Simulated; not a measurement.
Consider NaTiS2 (R3m).

It takes space group R3m (No. 160, trigonal). The conventional cell has a = 3.513 Å, b = 3.513 Å, c = 20.371 Å, α = 90.00°, β = 90.00°, γ = 120.00°. Na has 6 S at 2.80 to 2.85 Å nearest. Nearest to Ti lie 6 S at 2.48 Å. Nearest to S lie 3 Ti at 2.48 Å and 3 Na at 2.80 Å. Nearest to S lie 3 Ti at 2.48 Å and 3 Na at 2.85 Å. Farther neighbours and most contacts between anions are not listed.

```xyz
4
Lattice="4.7483 4.7483 -2.2644 4.7483 2.2644 -4.7483 2.2644 4.7483 -4.7483" Properties=species:S:1:pos:R:3 pbc="T T T"
Na    9.8037    9.8037   -9.8037
Ti    0.0264    0.0264   -0.0264
S     4.7706    4.7706   -4.7706
S     7.0395    7.0395   -7.0395
```

The cell and positions are those that the Materials Project relaxed with its own functionals (PBE, PBE+U or r2SCAN), kept fixed. PAW set soft_2, made with PBE.

A constrained-RPA run (non-magnetic LDA; Ti t2g, bands v1 to c2, 6×6×6 mesh, medium accuracy) builds 3 functions on bands 2.0 eV wide, with 1.0 electrons in the window. The bare on-site interaction is 13.0 eV and the bare J 0.44 eV.

Q: Estimate U, U′ and J.

On the Ti t2g shell, U = 2.35 eV (18 % of the bare value), U′ = 1.68 eV, J = 0.32 eV.

The parent state is non-magnetic and the interaction static (zero frequency); U depends on the window and the orbitals, so it belongs to this model alone.

The run (SCF and constrained RPA, LDA, NaTiS2, 4 atoms, k-mesh 12×12×12, cutoff 420 eV, screening k-mesh 6×6×6) took 13 min on 4 threads of Arm Neoverse V1, shared host.

[Paths, hosts, dates, memory and timing lines, banners, echoed tables and standing remarks are left out of the program output.]

[Logs are printed without paths, hosts, clocks, repeated set-up lines and the standing remarks that a program may print on its own settings, such as how far it seeks lower states.]

[Runs of the session that timed out or met a known fault of the program may be left out.]

[Hosts, paths, dates, database ids (printed as entryN), source tags and the programs' standing remarks are cut or masked in the printed files.]
